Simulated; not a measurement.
# Al2HgS4 (I-4): Br_S, q = 0, part 2 of 2

Wanted: the geometry of Br_S at charge 0 in Al2HgS4 (I-4), and the states that it brings. We take a cell of 56 host atoms with 1 S taken out and 1 Br put in.

Plane-wave PAW DFT, PBEsol; relaxation and single points of a defect supercell.

So far: The starting structure; Relaxation, PBEsol.

### 3. Levels and charges at this geometry

Level of this step: plane-wave PAW DFT, PBEsol; single point of a neutral defect supercell on the structure relaxed with PBEsol.

This run also reports how far each state near the gap is spread, and the spin density at the nuclei.

q0_M1.point/input.yaml reads:

```yaml
crystal:
  checkpoint: "../q0_M1.relax.run"
  host: checkpoint
basis:
  ecutwfc: 420
  xc_grid: 2
hamiltonian:
  xc: pbesol
kpoints:
  mp_grid: { grid: [1, 1, 1] }
magnetization:
  spin_polarized: true
  initial_magnetization: 1
  spin_locking: { lock_magnetization: hard }
scf:
  occupations: { method: fixed }
  max_iter: 60
output:
  forces: true
  eigenvalues: true
  charged_corrections:
    epsilon: [6.12, 6.12, 5.71]
    static_epsilon: [10.48, 10.48, 9.47]
    defect_position: [0.572681, 0.29873, 0.506774]
  eigenstates: { localisation: true }
  populations: true
  efg: {}
checkpoint:
  read: "../q0_M1.relax.run"
  write: "../q0_M1.point.run"
  compress: false
  write_wavefunctions: false
  write_every: 100000
```

Command:

```bash
$ dft run input.yaml --threads 4 --pin off --max-ram 6594MiB --backend cpu --events-out ev --progress --plain --runs-dir out
```

Numbers of over 12 decimals in the logs are rounded to 6 here.

What it wrote:

```text
[...]
crystal.checkpoint: the structure is that of <dir>, a `relax` run, at its step 7: its result, under pbesol at a charge of 0 e; 56 atoms read, 0 with a starting moment; crystal.structure_sha256 for this input is
Hg: output.efg is read without spin–orbit coupling, which moves field gradients at and beside such atoms by some per cent and up to a factor of two; PAW files take it under magnetization.noncollinear and magnetization.spin_orbit
[...]
Crystal: 56 atoms, lattice volume = 1238.615 Å³
Basis set: ecut = 420 eV, 24211 PW (Γ), exchange–correlation on 180×180×180 points (8 copies of the dense FFT grid, shifted against one another)
Bands: 257, of which v1, the nominal top of the filled ones, is band 201 counted from 1 (200 counted from 0)
Symmetry: 1 space group operations
[...]
k-points: 1
[...]
Starting moments: Σ|m| = 1 μB on 56 of 56 sites; this step starts from the density that it was given
[...]
SCF iter   1: F=—  HF=-147949.995802 eV  |F-HF|=—  |Δ(HF+E_count)|=         —  Δρ=9.11e-7 (↑9.04e-7 ↓9.11e-7)  dr2=6.19e-8  dr2_m=5.71e-11  M=1.000 μB ∫|m|=1.086 μB  β_m=0.30  ethr=4.90e-11  ⟨swp⟩=3.0  Hψ=1248  notcnv=0
[...]
SCF iter   2: F=-147949.995802 eV  HF=-147949.995802 eV  |F-HF|=1.79e-8  |Δ(HF+E_count)|=   1.04e-8  Δρ=7.04e-7 (↑7.00e-7 ↓7.04e-7)  dr2=3.87e-8  dr2_m=3.04e-11  M=1.000 μB ∫|m|=1.086 μB  ethr=1.54e-11  ⟨swp⟩=2.0  Hψ=923  notcnv=0
SCF 1 converged in 2 iterations: F = -147949.995802 eV  dr2 = 3.87e-8
[...]
SCF converged after 2 iterations
Magnetization: 1.0000 μB (201.0000 up, 200.0000 down)
Absolute magnetization: 1.0892 μB (∫|ρ↑−ρ↓|, with the PAW one-centre terms)
[...]
Per-site moments (μB) at R_I (Å): [(0.000585111, 0.931036), (0.00480595, 0.930619), (0.014561, 1.045996), [... 53 left out ...]
Free energy (F): -147949.995802 eV
[...]
Internal energy: -147949.995802 eV  (E = F + TS)
E sigma→0 (E₀):  -147949.995802 eV
Fermi energy:    7.103073 (↑ 7.103073, ↓ 4.996963) eV
[...]
--- Forces (eV/Å), atoms counted from 1 ---
  atom   1  Al     0.00934710     0.00963477     0.00968794
  atom   2  Al    -0.00299047    -0.00741919    -0.00290651
  [... 3 atoms left out ...]
  atom   6  S     -0.00254676    -0.00545303    -0.00805433
  [... 7 atoms left out ...]
  atom  14  S      0.01061779     0.00533540    -0.00827412
  [... 6 atoms left out ...]
  atom  21  S      0.00545455     0.00431042    -0.00384551
  [... 11 atoms left out ...]
  atom  33  S     -0.00159746     0.00101112     0.00101480
  [... 2 atoms left out ...]
  atom  36  Al    -0.00718405    -0.00543678     0.00406700
  atom  37  Al     0.00786890    -0.00627788    -0.01079585
  [... 1 atom left out ...]
  atom  39  Br    -0.00475103     0.01357408    -0.00492013
  [... 1 atom left out ...]
  atom  41  S     -0.00735795     0.00282581    -0.00995894
  atom  42  S      0.00478709    -0.00875956    -0.00064940
  [... 9 atoms left out ...]
  atom  52  Hg    -0.00983849    -0.00107205     0.00251441
  [... 4 atoms left out ...]
  max |Σ_I F_I| component: 5.72e-5 eV/Å
--- PAW observables at the nuclei: V_zz in 10²¹ V/m², potentials from the cell's mean, atoms counted from 1 ---
  [... 10 lines on atoms farther from the defect left out ...]
  atom   6  S  V_zz =    -6.753279   η = 0.0936   by run symmetry: allowed
            electrostatic potential = -1632.709302 V   contact ρ = 19700.037542 e/Å³   contact ρ_s (e/Å³): all electrons +0.621057, valence +0.612896
  [... 14 lines on atoms farther from the defect left out ...]
  atom  14  S  V_zz =    -6.593332   η = 0.0873   by run symmetry: allowed
[...]
atom  21  S  V_zz =    -6.839999   η = 0.1534   by run symmetry: allowed
[...]
atom  33  S  V_zz =    -6.306763   η = 0.1174   by run symmetry: allowed
[...]
atom  36  Al V_zz =    +3.890875   η = 0.2319   by run symmetry: allowed
[...]
atom  37  Al V_zz =    +3.867871   η = 0.2079   by run symmetry: allowed
[...]
atom  39  Br V_zz =   -21.077098   η = 0.9382   by run symmetry: allowed
[...]
atom  41  S  V_zz =    -6.549276   η = 0.0846   by run symmetry: allowed
[...]
atom  42  S  V_zz =    -6.576405   η = 0.3060   by run symmetry: allowed
[...]
atom  52  Hg V_zz =   +48.973629   η = 0.1546   by run symmetry: allowed
[...]
--- Band table (eV) ---
[...]
--- Löwdin populations: 56 sites ---
  site symbol       q [e]    m [muB]
     0     Al      2.4746     0.0039
     1     Al      2.4495     0.0141
  [... 3 atoms left out ...]
     5      S      6.4520     0.0112
  [... 7 atoms left out ...]
    13      S      6.4318     0.0116
  [... 6 atoms left out ...]
    20      S      6.4533     0.0139
  [... 11 atoms left out ...]
    32      S      6.4316     0.0125
  [... 2 atoms left out ...]
    35     Al      2.4752     0.0064
    36     Al      2.4598     0.0187
  [... 1 atom left out ...]
    38     Br      7.0471     0.0022
  [... 1 atom left out ...]
    40      S      6.4358     0.0121
    41      S      6.4331     0.0128
  [... 9 atoms left out ...]
    51     Hg     18.9243     0.0647
  [... 4 atoms left out ...]
  spilling = 0.009606 (of n_electrons = 401.000000)
```

Run time: 8.4 s. Hardware: 4 threads of AMD EPYC 9R45, shared host; peak memory 2.3 GiB; 31 s of CPU time.

States next to the filling edge at the first k-point, on the run's own zero (eigenstates.tsv). The participation number counts the atoms that a state is spread over, of 56; bands count from 0.

```tsv
spin	band	energy (eV)	occupation	participation	largest share on	share
down	194	4.892	1.00	19.8	S28	0.11
down	195	4.901	1.00	26.0	S11	0.09
down	196	4.948	1.00	27.9	S25	0.08
down	197	4.968	1.00	29.4	S56	0.08
down	198	4.985	1.00	38.6	S48	0.05
down	199	4.997	1.00	39.7	S25	0.05
down	200	7.152	0.00	43.1	Hg52	0.05
down	201	7.638	0.00	31.0	Hg52	0.09
down	202	7.686	0.00	33.3	Hg45	0.07
down	203	7.899	0.00	38.0	Hg38	0.06
down	204	8.355	0.00	44.5	Hg52	0.07
up	195	4.888	1.00	25.8	S11	0.10
up	196	4.935	1.00	27.8	S25	0.08
up	197	4.954	1.00	29.3	S56	0.08
up	198	4.974	1.00	38.7	S48	0.05
up	199	4.986	1.00	39.9	S25	0.05
up	200	7.103	1.00	42.9	Hg52	0.05
up	201	7.595	0.00	30.3	Hg52	0.09
up	202	7.648	0.00	32.7	Hg45	0.08
up	203	7.867	0.00	38.0	Hg38	0.06
up	204	8.319	0.00	44.6	Hg52	0.07
up	205	8.574	0.00	52.3	Al30	0.03
```

Under PBEsol at the zone centre alone, the highest filled state is spin up, spread over 43 of 56 atoms, and the lowest empty one, 0.05 eV above it, is spin down, spread over 43 of 56 atoms.

Valence electrons by atom (Löwdin), nearest atoms first, with the excess over far atoms of the same element, which can also hold differences between inequivalent host sites (the log counts sites from 0):

```tsv
atom	distance from the centre (Å)	electrons	excess
Br39	0.08	7.047	-
Al36	2.47	2.475	0.006
Al37	2.49	2.460	-0.009
Hg52	3.13	18.924	0.056
S33	3.58	6.432	-0.010
S6	3.58	6.452	0.010
S41	3.59	6.436	-0.006
S21	3.60	6.453	0.012
```

The atoms' spheres hold 0.46 of the 1 μB, none over 0.03 μB.

Contact couplings A = (2/3) μ0 ge μB gN μN ρs / (2S h), for each element's most abundant magnetic isotope:

```tsv
atom	isotope	distance from the centre (Å)	contact spin density (e/Å³)	A (MHz)
Hg52	199Hg	3.13	19.9	2386.2
Hg38	199Hg	4.15	17.7	2128.1
Hg10	199Hg	5.88	16.6	1991.9
Hg17	199Hg	4.52	16.4	1970.2
Hg24	199Hg	6.75	15.7	1880.0
Hg45	199Hg	5.82	15.3	1834.7
Hg31	199Hg	4.54	14.9	1792.3
Hg3	199Hg	5.76	14.3	1711.7
Br39	79Br	0.08	1.08	180.5
Al37	27Al	2.49	0.355	61.4
```

### 4. One more run at this charge

The first relaxation is repeated from another random start, with a change in its input.

q0_M1.try0/input.yaml reads:

```yaml
crystal:
  lattice:
    - [-5.50830388, 5.50830388, 10.20565137]
    - [5.50830388, -5.50830388, 10.20565137]
    - [5.50830388, 5.50830388, -10.20565137]
  atoms:
    - { symbol: Al, position: [0.125, 0.375, 0.25] }
    - { symbol: Al, position: [0.25, 0.25, 0.0] }
[... 3 atom lines left out ...]
    - { symbol: S, position: [0.20421756, 0.20473551, 0.27160679] }
[... 7 atom lines left out ...]
    - { symbol: S, position: [0.43312872, 0.43261077, 0.72839321] }
[... 6 atom lines left out ...]
    - { symbol: S, position: [0.43312872, 0.93261077, 0.22839321] }
[... 11 atom lines left out ...]
    - { symbol: S, position: [0.79526449, 0.06687128, 0.49948205] }
    - { symbol: S, position: [0.70421756, 0.20473551, 0.27160679] }
[... 1 atom line left out ...]
    - { symbol: Al, position: [0.625, 0.375, 0.75] }
    - { symbol: Al, position: [0.75, 0.25, 0.5] }
[... 1 atom line left out ...]
    - { symbol: Br, position: [0.56738923, 0.29578244, 0.50051795] }
[... 1 atom line left out ...]
    - { symbol: S, position: [0.70421756, 0.20473551, 0.77160679] }
    - { symbol: S, position: [0.93312872, 0.43261077, 0.72839321] }
[... 9 atom lines left out ...]
    - { symbol: Hg, position: [0.5, 0.5, 0.5] }
[... 1 atom line left out ...]
    - { symbol: S, position: [0.79526449, 0.56687128, 0.99948205] }
[... 1 atom line left out ...]
    - { symbol: S, position: [0.93312872, 0.93261077, 0.72839321] }
  host:
    repeats: [2, 2, 2]
    atoms:
      - { symbol: Al, position: [0.25, 0.75, 0.5] }
      - { symbol: Al, position: [0.5, 0.5, 0.0] }
      - { symbol: Hg, position: [0.0, 0.0, 0.0] }
      - { symbol: S, position: [0.13477846, 0.59156487, 0.00103589] }
      - { symbol: S, position: [0.59052898, 0.13374256, 0.99896411] }
      - { symbol: S, position: [0.40843513, 0.40947102, 0.54321358] }
      - { symbol: S, position: [0.86625744, 0.86522154, 0.45678642] }
basis:
  ecutwfc: 420
  xc_grid: 2
hamiltonian:
  xc: pbesol
kpoints:
  mp_grid: { grid: [1, 1, 1] }
magnetization:
  spin_polarized: true
  initial_magnetization: 1
  spin_locking: { lock_magnetization: hard }
scf:
  occupations: { method: fermi_dirac, width: 0.3 }
  max_iter: 60
output:
  forces: true
  charged_corrections:
    epsilon: [6.12, 6.12, 5.71]
    static_epsilon: [10.48, 10.48, 9.47]
    defect_position: [0.572681, 0.29873, 0.506774]
relax:
  f_tol: 0.02
  max_steps: 40
  random_displacement: { amplitude: 0.03, seed: 9728 }
```

What it wrote:

```text
[...]
band count auto-derived: 283 (N_el = 401.0; filled up to band 201; 257 by the electrons, moments and atoms)
[...]
Crystal: 56 atoms, lattice volume = 1238.615 Å³
Basis set: ecut = 420 eV, 24211 PW (Γ), exchange–correlation on 180×180×180 points (8 copies of the dense FFT grid, shifted against one another)
Bands: 283, of which v1, the nominal top of the filled ones, is band 201 counted from 1 (200 counted from 0)
Symmetry: 1 space group operations
k-points: 1
[...]
Starting moments: Σ|m| = 1 μB on 56 of 56 sites
[...]
SCF iter   1: F=—  HF=-147974.459985 eV  |F-HF|=—  |Δ(HF+E_count)|=         —  Δρ=2.77e-2 (↑2.75e-2 ↓2.77e-2)  dr2=8.57e1  dr2_m=2.20e-3  M=1.000 μB ∫|m|=1.000 μB  β_m=0.30  ethr=3.10e-3  ⟨swp⟩=7.0  Hψ=2586  notcnv=0
[...]
spin=Collinear: Kerker preconditioning applied to the charge; magnetization (m = ρ↑ − ρ↓) channel mixes plain (no charge-response kernel on spin).
SCF iter   2: F=—  HF=-147962.696174 eV  |F-HF|=—  |Δ(HF+E_count)|=    1.18e1  Δρ=1.87e-2 (↑1.85e-2 ↓1.87e-2)  dr2=4.45e1  dr2_m=1.52e-3  M=1.000 μB ∫|m|=1.000 μB  β_m=0.60  ethr=3.10e-3  ⟨swp⟩=2.0  Hψ=996  notcnv=0
[...]
SCF iter  11: F=-147949.205504 eV  HF=-147949.205505 eV  |F-HF|=1.34e-6  |Δ(HF+E_count)|=   2.51e-6  Δρ=3.87e-6 (↑3.87e-6 ↓3.82e-6)  dr2=2.93e-6  dr2_m=1.56e-9  M=1.000 μB ∫|m|=1.012 μB  ethr=2.49e-9  ⟨swp⟩=3.0  Hψ=1317  notcnv=0
SCF 1 converged in 11 iterations: F = -147949.205504 eV  dr2 = 2.93e-6
[...]
[... 6 atoms left out ...]
  atom  21  S     -0.00000933    -0.00216907     0.00046299
  [... 11 atoms left out ...]
  atom  33  S     -0.00284025     0.00483354    -0.00023747
  [... 2 atoms left out ...]
  atom  36  Al     0.00093076     0.00212358     0.00301008
  atom  37  Al     0.00069615     0.00451500     0.00519087
  [... 1 atom left out ...]
  atom  39  Br    -0.00210419    -0.00912504     0.00535840
  [... 1 atom left out ...]
  atom  41  S     -0.00202127     0.00217606    -0.00441445
  atom  42  S      0.00224370     0.00210817     0.00199032
  [... 9 atoms left out ...]
  atom  52  Hg    -0.00452613    -0.00788736     0.00051589
  [... 4 atoms left out ...]
  max |Σ_I F_I| component: 5.68e-5 eV/Å
--- Band table (eV) ---
[...]
--- Relaxed structure (7 steps of the walk, 6 accepted, 0 SCFs on fresh bases) ---
  F+E_penalty+E_count = -147950.40595976 eV   max|allowed force component| = 9.124e-3 eV/Å
  atoms:
    - { symbol: Al, position: [0.124458, 0.374465, 0.250239] }
    - { symbol: Al, position: [0.246495, 0.244563, -0.006145] }
    [... 3 atoms left out ...]
    - { symbol: S, position: [0.206324, 0.206033, 0.274318] }
    [... 7 atoms left out ...]
    - { symbol: S, position: [0.430497, 0.433135, 0.728166] }
    [... 6 atoms left out ...]
    - { symbol: S, position: [0.433421, 0.932145, 0.228182] }
    [... 11 atoms left out ...]
    - { symbol: S, position: [0.795734, 0.064234, 0.499951] }
    [... 2 atoms left out ...]
    - { symbol: Al, position: [0.626758, 0.379449, 0.769962] }
    - { symbol: Al, position: [0.765359, 0.240834, 0.495330] }
    [... 1 atom left out ...]
    - { symbol: Br, position: [0.569815, 0.300944, 0.503208] }
    [... 1 atom left out ...]
    - { symbol: S, position: [0.703808, 0.202257, 0.769845] }
    - { symbol: S, position: [0.933791, 0.431959, 0.727539] }
    [... 9 atoms left out ...]
    - { symbol: Hg, position: [0.483669, 0.541309, 0.489949] }
    [... 4 atoms left out ...]
[key lines of the parts left out:]
SCF converged after 9 iterations
Magnetization: 1.0000 μB (201.0000 up, 200.0000 down)
Free energy (F): -147950.405960 eV
Fermi energy:    7.102086 (↑ 7.140529, ↓ 6.369807) eV
```

Elapsed: 45 s, on 4 threads; peak memory 2.4 GiB; 2.9 min of CPU time.

The run converged with other settings, drawn as a test and not checked for convergence; the results below rest on the first set.

What was changed: wide smearing.

Its energy stands 0.410 eV below that of the sound run, in free energy, which holds the smearing's entropy term.

From the caveats of place-levels on the PBEsol run of this state at the zone centre alone, each cut to its opening words:

- charge 0 (1 μB): its only k-point is the zone centre, where a defect's energies can be off by tenths of an eV or more
- charge 0 (1 μB): its displacements don't fall off away from the defect: farther atoms stand 0.035 Å off the host's places
- charge 0 (1 μB): flagged: stability check not made

### 5. Results

| Property | Result |
| --- | --- |
| charge | 0 |
| total moment | 1.00 μB, locked in the input |
| energy gained in the first finished relaxation of this state as set up | 1.18 eV, from the randomly displaced start |
| largest displacement from the ideal sites | 0.59 Å |
| neighbours of Br39 | Al 2.48, Al 2.48, Hg 3.07, S 3.61, S 3.62, S 3.63, S 3.64, S 3.67 Å |
| move of Br39 off its site | 0.08 Å |
| highest filled state at the first k-point | spin up, spread over 43 of 56 atoms |
| lowest empty state at the first k-point | 0.05 eV above it, spin down, spread over 43 of 56 atoms |

**Reading.** At charge 0 the cell relaxes by 1.18 eV from its start (a figure that depends in part on that start) in its first finished relaxation; after the last one (PBEsol) atoms stand up to 0.59 Å from the ideal sites; at the first k-point the highest filled state is spread over 43 of 56 atoms and the lowest empty one lies 0.05 eV above it. place-levels (PBEsol) holds charge 0 at 1 μB, and puts (+1/0) at 1.95 eV and (0/−1) at 2.15 eV above the valence top, with a gap of 2.14 eV. The energy fell by 1.179 eV from the randomly displaced start; against the sites as typed, Hg52 ends farthest off, by 0.59 Å, once the mean shift is taken out. Under PBEsol the spin or a carrier reads as spread out; as far as it is, those hyperfine couplings shrink as the cell grows and aren't those of a centre alone. Limits: sampling at the zone centre alone can move energies of charged and open-shell states by tenths of an eV or more in cells of this size; PBEsol makes the gap too small and tends to spread out bound carriers; spin–orbit coupling, which can matter with heavy atoms, is left out.

[Logs are printed without paths, hosts, clocks, repeated set-up lines and the standing remarks that a program may print on its own settings, such as how far it seeks lower states.]

[Hosts, paths, dates, database ids (printed as entryN), source tags and the programs' standing remarks are cut or masked in the printed files.]

[A defect's name tells the site on which it was built; relaxed atoms can leave that site.]

[For some hosts the program warned that the k-mesh of the response run may be too coarse for force constants and the static dielectric constant; such warnings are not shown here.]
